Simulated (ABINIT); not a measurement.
# Converging GW for BP (P6_3mc) in ABINIT

Wanted: a converged G0W0 gap of BP (P6_3mc), or an estimate of the limit.

Calculated with ABINIT 10.8.3; LDA and many-body steps on it, plane waves.

## Step 1: Starting point

Symmetry: P6_3mc, No. 186, hexagonal system. The conventional cell has a = 3.188 Å, b = 3.188 Å, c = 5.290 Å, α = 90.00°, β = 90.00°, γ = 120.00°. Nearest to B lie 4 P at 1.96 to 1.98 Å. P has 4 B at 1.96 to 1.98 Å nearest. Farther neighbours are not listed.

The cell and positions are those that the Materials Project relaxed with its own functionals (PBE, PBE+U or r2SCAN), kept fixed. This is not the form that BP usually takes at ambient conditions.

## Step 2: Empty states on the mesh, 6×6×4 mesh, 861 bands

This step: ABINIT 10.8.3; DFT, LDA, plane waves, norm-conserving pseudopotentials.

The sums over transitions need many empty states on a uniform mesh; this step solves for them.

File run.abi:

```
acell 3*1.0 Angstrom
rprim 
  3.188315636131 0.000000000018 0.000000000000
  -1.594157818081 2.761162336164 0.000000000000
  0.000000000000 0.000000000000 5.290073530000
ntypat 2
znucl 5 15
natom 4
typat 1 1 2 2
xred 
  0.666666666667 0.333333333333 0.500407340000
  0.333333333333 0.666666666667 0.000407340000
  0.666666666667 0.333333333333 0.874592660000
  0.333333333333 0.666666666667 0.374592660000
pp_dirpath "pseudos"
pseudos "B.upf, P.upf"
ecut 34
ngkpt 6 6 4
nshiftk 1
shiftk 0 0 0
kptopt 1
chksymbreak 0
irdden 1
istwfk *1
nband 861
prtvol 0
optdriver 6
gwr_task "HDIAGO"
paral_kgb 0
occopt 1
indata_prefix "in"
outdata_prefix "out"
tmpdata_prefix "tmp"
```

Run with:

```sh
$ OMP_NUM_THREADS=1 mpirun -n 8 abinit run.abi > log
```

Log:

```text
.Version 10.8.3 of ABINIT. v10.8.2 released Aug 2026.

 Symmetries : space group P6_3 m c (#186); Bravais hP (primitive hexag.)
[... echo of the input left out ...]
== DATASET  1 ==================================================================
-   mpi_nproc: 8, omp_nthreads: 1 (-1 if OMP is not activated)

--- !DatasetInfo
iteration_state: {dtset: 1, }
dimensions: {natom: 4, nkpt: 21, mband: 861, nsppol: 1, nspinor: 1, nspden: 1, mpw: 2997, }
cutoff_energies: {ecut:  34.0, pawecutdg:  -1.0, }
[...]
Indirect band gap semiconductor
 Fundamental gap:     0.925 (eV)
   VBM:     7.603 (eV) at k: [ 0.0000E+00,  0.0000E+00,  0.0000E+00]
   CBM:     8.528 (eV) at k: [ 3.3333E-01,  3.3333E-01,  0.0000E+00]
 Direct gap:         2.730 (eV) at k: [ 0.0000E+00,  0.0000E+00,  0.0000E+00]

== END DATASET(S) ==============================================================
================================================================================

 -outvars: echo values of variables after computation  --------
           etotal      0.0000000000E+00
            nband         861
             nkpt          21
          spgroup         186
 [... the other variables as echoed above ...]

 Calculation completed.
```

Elapsed: 68 s, on 8 MPI ranks of Arm Neoverse V1, shared host; peak memory 4.5 GiB.

This step gave:

```
gap                                                           : 0.9250 eV
k of the valence top                                          : 0, 0, 0
k of the conduction bottom                                    : 0.3333, 0.3333, 0
least direct gap                                              : 2.730 eV
k points computed                                             : 21
lowest point of the top converged band, above the valence top : 379.9928 eV
```

On this mesh the gap is 0.925 eV.

The density comes from a self-consistent run that is not shown.

## Step 3: Screening, 6×6×4 mesh, 113 bands, screening to 125.2 eV

The RPA dielectric matrix is built and inverted for each q.

This step: RPA screening on LDA, plane waves, norm-conserving pseudopotentials.

Edit run.abi of step 2 so:

```diff
@@ -22,10 +22,11 @@
 chksymbreak 0
-irdden 1
 istwfk *1
-nband 861
-prtvol 0
-optdriver 6
-gwr_task "HDIAGO"
-paral_kgb 0
 occopt 1
+irdwfk 1
+optdriver 3
+nband 113
+ecuteps 4.6
+inclvkb 2
+awtr 1
+symchi 1
 indata_prefix "in"
```

Log:

```text
.Version 10.8.3 of ABINIT. v10.8.2 released Aug 2026.

 Symmetries : space group P6_3 m c (#186); Bravais hP (primitive hexag.)
[... echo of the input left out ...]
== DATASET  1 ==================================================================
-   mpi_nproc: 8, omp_nthreads: 1 (-1 if OMP is not activated)

--- !DatasetInfo
iteration_state: {dtset: 1, }
dimensions: {natom: 4, nkpt: 21, mband: 113, nsppol: 1, nspinor: 1, nspden: 1, mpw: 2997, }
cutoff_energies: {ecut:  34.0, pawecutdg:  -1.0, }
electrons: {nelect:   1.60000000E+01, charge:   0.00000000E+00, occopt:   1.00000000E+00, tsmear:   1.00000000E-02, }

 SCREENING: Calculation of the susceptibility and dielectric matrices

 Based on a program developped by R.W. Godby, V. Olevano, G. Onida, and L. Reining.
 Incorporated in ABINIT by V. Olevano, G.-M. Rignanese, and M. Torrent.
.Using double precision arithmetic ; gwpc =  8

[... cell and pseudopotentials left out ...]
--------------------------------------------------------------------------------

 ==== K-mesh for the wavefunctions ====
 Number of points in the irreducible wedge :    21
[... list of points left out ...]
 Together with 12 symmetry operations and time-reversal symmetry
 yields   144 points in the full Brillouin Zone.

 ==== Q-mesh for the screening function ====
 Number of points in the irreducible wedge :    21
[... list of points left out ...]
 Together with 12 symmetry operations and time-reversal symmetry
 yields   144 points in the full Brillouin Zone.

 setmesh: FFT mesh size selected  =    20x   20x   36
          total number of points  =        14400

 vcoul_init : cutoff-mode = AUXILIARY_FUNCTION
 q-points for optical limit:   1
     1)      0.000010    0.000020    0.000030

- screening: taking advantage of time-reversal symmetry
- Maximum band index for partially occupied states nbvw = 8
- Remaining bands to be divided among processors   nbcw = 105
- Number of bands treated by each node ~13

 Number of electrons calculated from density =   16.0000; Expected =   16.0000
 average of density, n =  0.050911
 r_s =    1.6738
 omega_plasma =   21.7651 [eV]

 calculating chi0 at frequencies [eV] :
  1    0.000000E+00    0.000000E+00
  2    0.000000E+00    2.176506E+01

--------------------------------------------------------------------------------
  q-point number  1        q = ( 0.000000, 0.000000, 0.000000) [r.l.u.]
--------------------------------------------------------------------------------
[... chi0 elements left out ...]
 For q-point:  0.000010 0.000020 0.000030
  dielectric constant =   9.3914
  dielectric constant without local fields =  10.2989

  Average fulfillment of the sum rule on Im[epsilon] for q-point    1 :     85.96  [%]
[... wings left out ...]
  q-point number  2        q = ( 0.166667, 0.000000, 0.000000) [r.l.u.]
--------------------------------------------------------------------------------
[... chi0 elements left out ...]
  Average fulfillment of the sum rule on Im[epsilon] for q-point    2 :     90.93  [%]

 [... 19 further q-points ...]
```

Run time: 47 s. Hardware: 8 MPI ranks; peak memory 1.6 GiB; 6.2 min of CPU time.

This step gave:

```
ε∞ with local fields, on this mesh, along the program's q direction : 9.391
the same without local fields                                       : 10.30
plasma frequency                                                    : 21.77 eV
plane waves in the screening matrix                                 : 135
```

Local fields lower ε∞ by 9 %.

## Step 4: 113 bands, 125.2 eV

The self-energy is evaluated for the states that the input lists, and the levels follow from it, in one-shot runs by the linearised quasiparticle equation.

This step: G0W0 on LDA, plane waves, norm-conserving pseudopotentials.

Edit run.abi of step 3 so:

```diff
@@ -25,8 +25,23 @@
 irdwfk 1
-optdriver 3
+optdriver 4
 nband 113
+gwcalctyp 0
+ecutsigx 34
+symsigma 1
+nkptgw 5
+kptgw 
+  0.0000000000 0.0000000000 0.0000000000
+  0.3333333333 0.3333333333 0.0000000000
+  0.5000000000 0.0000000000 0.0000000000
+  0.0000000000 0.0000000000 0.5000000000
+  0.5000000000 0.0000000000 0.5000000000
+bdgw 
+  7 10
+  6 11
+  7 10
+  5 10
+  7 10
 ecuteps 4.6
-inclvkb 2
-awtr 1
-symchi 1
+irdscr 1
+ppmodel 1
 indata_prefix "in"
```

Log:

```text
.Version 10.8.3 of ABINIT. v10.8.2 released Aug 2026.

 Symmetries : space group P6_3 m c (#186); Bravais hP (primitive hexag.)
[... echo of the input left out ...]
== DATASET  1 ==================================================================
-   mpi_nproc: 8, omp_nthreads: 1 (-1 if OMP is not activated)

--- !DatasetInfo
iteration_state: {dtset: 1, }
dimensions: {natom: 4, nkpt: 21, mband: 113, nsppol: 1, nspinor: 1, nspden: 1, mpw: 2997, }
cutoff_energies: {ecut:  34.0, pawecutdg:  -1.0, }
electrons: {nelect:   1.60000000E+01, charge:   0.00000000E+00, occopt:   1.00000000E+00, tsmear:   1.00000000E-02, }

 SIGMA: Calculation of the GW corrections

 Based on a program developped by R.W. Godby, V. Olevano, G. Onida, and L. Reining.
 Incorporated in ABINIT by V. Olevano, G.-M. Rignanese, and M. Torrent.
.Using double precision arithmetic ; gwpc =  8

[... cell and pseudopotentials left out ...]
--------------------------------------------------------------------------------

 ==== K-mesh for the wavefunctions ====
 Number of points in the irreducible wedge :    21
[... list of points left out ...]
 Together with 12 symmetry operations and time-reversal symmetry
 yields   144 points in the full Brillouin Zone.

 ==== Q-mesh for screening function ====
 Number of points in the irreducible wedge :    21
[... list of points left out ...]
 Together with 12 symmetry operations and time-reversal symmetry
 yields   144 points in the full Brillouin Zone.

 vcoul_init : cutoff-mode = AUXILIARY_FUNCTION
 q-points for optical limit:   1
     1)      0.000010    0.000020    0.000030
 setmesh: FFT mesh size selected  =    27x   27x   54
          total number of points  =        39366

 Number of electrons calculated from density =   16.0000; Expected =   16.0000
 average of density, n =  0.050911
 r_s =    1.6738
 omega_plasma =   21.7651 [eV]

 === KS Band Gaps ===
  >>>> For spin  1
   Minimum direct gap =   2.7295 [eV], located at k-point      :   0.0000  0.0000  0.0000
   Fundamental gap    =   0.9250 [eV], Top of valence bands at :   0.0000  0.0000  0.0000
                                       Bottom of conduction at :   0.3333  0.3333  0.0000
 SIGMA fundamental parameters:
 PLASMON POLE MODEL  1
 number of plane-waves for SigmaX                 2973
 number of plane-waves for SigmaC and W            135
 number of plane-waves for wavefunctions          2973
 number of bands                                   113
 number of independent spin polarizations            1
 number of spinorial components                      1
 number of k-points in IBZ                          21
 number of q-points in IBZ                          21
 number of symmetry operations                      12
 number of k-points in BZ                          144
 number of q-points in BZ                          144
 number of frequencies for dSigma/dE                 9
 frequency step for dSigma/dE [eV]                0.25
 number of omega for Sigma on real axis              0
 max omega for Sigma on real axis  [eV]           0.00
 zcut for avoiding poles [eV]                     0.10

 EPSILON^-1 parameters (SCR file):
 dimension of the eps^-1 matrix on file            135
 dimension of the eps^-1 matrix used               135
 number of plane-waves for wavefunctions          2973
 number of bands                                   113
 number of q-points in IBZ                          21
 number of frequencies                               2
 number of real frequencies                          1
 number of imag frequencies                          1

 matrix elements of self-energy operator (all in [eV])

 Perturbative Calculation

--- !SelfEnergy_ee
iteration_state: {dtset: 1, }
kpoint     : [   0.000,    0.000,    0.000, ]
spin       : 1
KS_gap     :    2.730
QP_gap     :    3.555
Delta_QP_KS:    0.826
data: !SigmaeeData |
     Band     E0 <VxcDFT>   SigX SigC(E0)      Z dSigC/dE  Sig(E)    E-E0       E
        7   7.603 -13.344 -15.064   1.153   0.792  -0.263 -13.793  -0.449   7.154
        8   7.603 -13.344 -15.064   1.153   0.792  -0.263 -13.793  -0.449   7.154
        9  10.332 -11.842  -7.111  -4.257   0.795  -0.258 -11.466   0.377  10.709
       10  10.332 -11.842  -7.111  -4.257   0.795  -0.258 -11.466   0.377  10.709

--- !SelfEnergy_ee
iteration_state: {dtset: 1, }
kpoint     : [   0.333,    0.333,    0.000, ]
spin       : 1
KS_gap     :    5.738
QP_gap     :    6.725
Delta_QP_KS:    0.986
data: !SigmaeeData |
     Band     E0 <VxcDFT>   SigX SigC(E0)      Z dSigC/dE  Sig(E)    E-E0       E
        6   2.580 -12.136 -15.712   2.752   0.771  -0.296 -12.772  -0.636   1.943
        7   2.580 -12.136 -15.712   2.752   0.771  -0.296 -12.772  -0.636   1.943
[...]
--- !SelfEnergy_ee
iteration_state: {dtset: 1, }
kpoint     : [   0.500,    0.000,    0.000, ]
spin       : 1
KS_gap     :    3.192
QP_gap     :    4.103
Delta_QP_KS:    0.911
data: !SigmaeeData |
     Band     E0 <VxcDFT>   SigX SigC(E0)      Z dSigC/dE  Sig(E)    E-E0       E
[...]
--- !SelfEnergy_ee
iteration_state: {dtset: 1, }
kpoint     : [   0.000,    0.000,    0.500, ]
spin       : 1
KS_gap     :    4.949
QP_gap     :    5.868
Delta_QP_KS:    0.919
data: !SigmaeeData |
     Band     E0 <VxcDFT>   SigX SigC(E0)      Z dSigC/dE  Sig(E)    E-E0       E
[...]
--- !SelfEnergy_ee
iteration_state: {dtset: 1, }
kpoint     : [   0.500,    0.000,    0.500, ]
spin       : 1
KS_gap     :    5.441
QP_gap     :    6.408
Delta_QP_KS:    0.968
data: !SigmaeeData |
     Band     E0 <VxcDFT>   SigX SigC(E0)      Z dSigC/dE  Sig(E)    E-E0       E
[...]
8   4.280 -12.720 -15.727   2.217   0.780  -0.282 -13.336  -0.615   3.665
        9   9.721 -11.232  -6.521  -4.272   0.802  -0.246 -10.879   0.353  10.074
       10   9.721 -11.232  -6.521  -4.272   0.802  -0.246 -10.879   0.353  10.074

== END DATASET(S) ==============================================================
================================================================================

 -outvars: echo values of variables after computation  --------
           etotal      0.0000000000E+00
            nband         113
             nkpt          21
          spgroup         186
 [... the other variables as echoed above ...]

 Calculation completed.
```

The job ended after 13 s (8 MPI ranks; peak memory 1.4 GiB).

Numbers from this step:

```
G0W0 gap on the mesh                         : 1.722 eV
starting gap on the mesh                     : 0.9250 eV
k of the valence top                         : 0, 0, 0
k of the conduction bottom                   : 0.3333, 0.3333, 0
Z at the valence top                         : 0.792
Z at the conduction bottom                   : 0.812
least direct G0W0 gap on the computed points : 3.555 eV
```

The gap on the mesh goes from 0.92 eV to 1.72 eV, a correction of +0.80 eV.

## Step 5: Screening, 6×6×4 mesh, 175 bands, screening to 170.3 eV

This step: RPA screening on LDA, plane waves, norm-conserving pseudopotentials.

Edit run.abi of step 4 so:

```diff
@@ -25,23 +25,8 @@
 irdwfk 1
-optdriver 4
-nband 113
-gwcalctyp 0
-ecutsigx 34
-symsigma 1
-nkptgw 5
-kptgw 
-  0.0000000000 0.0000000000 0.0000000000
-  0.3333333333 0.3333333333 0.0000000000
-  0.5000000000 0.0000000000 0.0000000000
-  0.0000000000 0.0000000000 0.5000000000
-  0.5000000000 0.0000000000 0.5000000000
-bdgw 
-  7 10
-  6 11
-  7 10
-  5 10
-  7 10
-ecuteps 4.6
-irdscr 1
-ppmodel 1
+optdriver 3
+nband 175
+ecuteps 6.26
+inclvkb 2
+awtr 1
+symchi 1
 indata_prefix "in"
```

Log:

```text
.Version 10.8.3 of ABINIT. v10.8.2 released Aug 2026.

 Symmetries : space group P6_3 m c (#186); Bravais hP (primitive hexag.)
[... echo of the input left out ...]
== DATASET  1 ==================================================================
-   mpi_nproc: 8, omp_nthreads: 1 (-1 if OMP is not activated)

--- !DatasetInfo
iteration_state: {dtset: 1, }
dimensions: {natom: 4, nkpt: 21, mband: 175, nsppol: 1, nspinor: 1, nspden: 1, mpw: 2997, }
cutoff_energies: {ecut:  34.0, pawecutdg:  -1.0, }
electrons: {nelect:   1.60000000E+01, charge:   0.00000000E+00, occopt:   1.00000000E+00, tsmear:   1.00000000E-02, }

 SCREENING: Calculation of the susceptibility and dielectric matrices

 Based on a program developped by R.W. Godby, V. Olevano, G. Onida, and L. Reining.
 Incorporated in ABINIT by V. Olevano, G.-M. Rignanese, and M. Torrent.
.Using double precision arithmetic ; gwpc =  8

[... cell and pseudopotentials left out ...]
--------------------------------------------------------------------------------

 ==== K-mesh for the wavefunctions ====
 Number of points in the irreducible wedge :    21
[... list of points left out ...]
 Together with 12 symmetry operations and time-reversal symmetry
 yields   144 points in the full Brillouin Zone.

 ==== Q-mesh for the screening function ====
 Number of points in the irreducible wedge :    21
[... list of points left out ...]
 Together with 12 symmetry operations and time-reversal symmetry
 yields   144 points in the full Brillouin Zone.

 setmesh: FFT mesh size selected  =    20x   20x   40
          total number of points  =        16000

 vcoul_init : cutoff-mode = AUXILIARY_FUNCTION
 q-points for optical limit:   1
     1)      0.000010    0.000020    0.000030

- screening: taking advantage of time-reversal symmetry
- Maximum band index for partially occupied states nbvw = 8
- Remaining bands to be divided among processors   nbcw = 167
- Number of bands treated by each node ~20

 Number of electrons calculated from density =   16.0000; Expected =   16.0000
 average of density, n =  0.050911
 r_s =    1.6738
 omega_plasma =   21.7651 [eV]

 calculating chi0 at frequencies [eV] :
  1    0.000000E+00    0.000000E+00
  2    0.000000E+00    2.176506E+01

--------------------------------------------------------------------------------
  q-point number  1        q = ( 0.000000, 0.000000, 0.000000) [r.l.u.]
--------------------------------------------------------------------------------
[... chi0 elements left out ...]
 For q-point:  0.000010 0.000020 0.000030
  dielectric constant =   9.3837
  dielectric constant without local fields =  10.2995

  Average fulfillment of the sum rule on Im[epsilon] for q-point    1 :     90.98  [%]
[... wings left out ...]
  q-point number  2        q = ( 0.166667, 0.000000, 0.000000) [r.l.u.]
--------------------------------------------------------------------------------
[... chi0 elements left out ...]
  Average fulfillment of the sum rule on Im[epsilon] for q-point    2 :     93.49  [%]

 [... 19 further q-points ...]
```

It took 95 s on 8 MPI ranks; peak memory 2.2 GiB; 13 min of CPU time.

Numbers from this step:

* ε∞ with local fields, on this mesh, along the program's q direction: 9.384
* the same without local fields: 10.30
* plasma frequency: 21.77 eV
* plane waves in the screening matrix: 245

(Continued in part 2 of 2.)

[Paths, hosts, dates, memory and timing lines, banners, echoed tables and standing remarks are left out of the program output.]

[Logs are printed without paths, hosts, clocks, repeated set-up lines and the standing remarks that a program may print on its own settings, such as how far it seeks lower states.]

[Runs of the session that timed out or met a known fault of the program may be left out.]

[Hosts, paths, dates, database ids (printed as entryN), source tags and the programs' standing remarks are cut or masked in the printed files.]

[G0W0 gaps are taken among the corrected bands and points alone; a level outside them can change the order at an edge.]

[Where the unnamed code stands beside ABINIT at settings called matched, ABINIT's density can come from a denser mesh and the files from another edition; pairs whose starting gaps differed by over 0.03 eV were left out, so agreement reads better than it is.]
